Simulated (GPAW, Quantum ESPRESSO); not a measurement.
The Ge K edge of atom 2 in GeSe (Fm-3m), with 6 Se at 2.81 Å (octahedral, site symmetry m-3m), was computed in 2 ways: excited-electron core hole (neutral cell) and no core hole. Program and functional: Quantum ESPRESSO XSpectra, LDA, Lorentzian half width 0.98 eV up to 4 eV, rising linearly to 1.75 eV at 25 eV (not a setting of the program: the run's 0.4 eV curve was folded afterwards with a further Lorentzian); cells of 2 and 8 atoms (the run without a hole in the smaller).

Each run is counted from its own lowest empty level or Fermi level and scaled to a mean of 1 over its first 20 eV.

```tsv
E (eV)	run 1	run 2
-2.0	0.22	0.28
-1.0	0.37	0.52
0.0	0.77	1.05
1.0	1.48	1.82
2.0	1.61	2.02
3.0	1.74	1.92
4.0	1.74	1.75
5.0	1.59	1.13
6.0	1.28	0.72
7.0	0.87	0.60
8.0	0.67	0.54
9.0	0.63	0.54
10.0	0.64	0.68
11.0	0.71	0.81
12.0	0.80	0.89
13.0	0.77	0.76
14.0	0.71	0.73
15.0	0.71	0.74
16.0	0.75	0.76
17.0	0.80	0.86
18.0	0.83	0.89
19.0	0.84	0.85
20.0	0.84	0.78
21.0	0.78	0.76
22.0	0.74	0.76
23.0	0.73	0.76
24.0	0.73	0.77
25.0	0.72	0.77
26.0	0.72	0.77
27.0	0.73	0.76
28.0	0.73	0.72
29.0	0.72	0.73
30.0	0.72	0.80
31.0	0.73	0.86
32.0	0.78	0.86
```

Question: Which run is which?

Run 1: no core hole (area from −2 to 6 eV 10.1, main maxima 1.6 eV (1.64), 3.3 eV (1.77), 12.3 eV (0.81) and 19.5 eV (0.85)). Run 2: excited-electron core hole (neutral cell) (area from −2 to 6 eV 10.7, main maxima 1.6 eV (2.12), 3.3 eV (1.98), 11.9 eV (0.89) and 17.8 eV (0.90)). With each curve scaled to its own mean, the area from −2 to 6 eV with the hole is 10.7 against 10.1, and the centre of weight from −1 to 20 eV moves by -0.2 eV (first and strongest maxima below 20 eV: 1.6 eV (1.64), 3.3 eV (1.77) and 19.5 eV (0.85) without the hole, 1.6 eV (2.12), 3.3 eV (1.98) and 17.8 eV (0.90) with it); the shape changes all the same, by 19 % r.m.s.

Wall times in the study that this comes from, which may hold more runs than are used here (LDA, GeSe, cutoff 40 Ry), all on 4 MPI ranks of Arm Neoverse V2, shared host:

| program | run | atoms | k-mesh | core hole | wall time |
| --- | --- | --- | --- | --- | --- |
| Quantum ESPRESSO's pw.x | SCF | 2 | 8×8×8 | – | 1.5 s |
| Quantum ESPRESSO's xspectra.x | absorption spectrum | 2 | 7×7×7 | – | 8.2 s |
| Quantum ESPRESSO's pw.x | SCF | 8 | 5×5×5 | XCH | 7 s |
| Quantum ESPRESSO's xspectra.x | absorption spectrum | 8 | 4×4×4 | XCH | 16 s |

Each time is that of one step. Some steps read the files of earlier runs, which need not all be listed here.

[Banner, clock and machine lines of the logs are left out without a mark of their own.]

[Logs are printed without paths, hosts, clocks, repeated set-up lines and the standing remarks that a program may print on its own settings, such as how far it seeks lower states.]

[Hosts, paths, dates, database ids (printed as entryN), source tags and the programs' standing remarks are cut or masked in the printed files.]

[Lists of maxima count a maximum above −3 eV only where it reaches 4 % of the highest in the window and stands out from its surroundings by 2 % of it (1.5 % where it reaches 55 %); shoulders and weaker maxima are passed over, and of the rest the first, up to two pre-edge ones and the few strongest are named.]

[This study's Quantum ESPRESSO runs used version 7.5.]
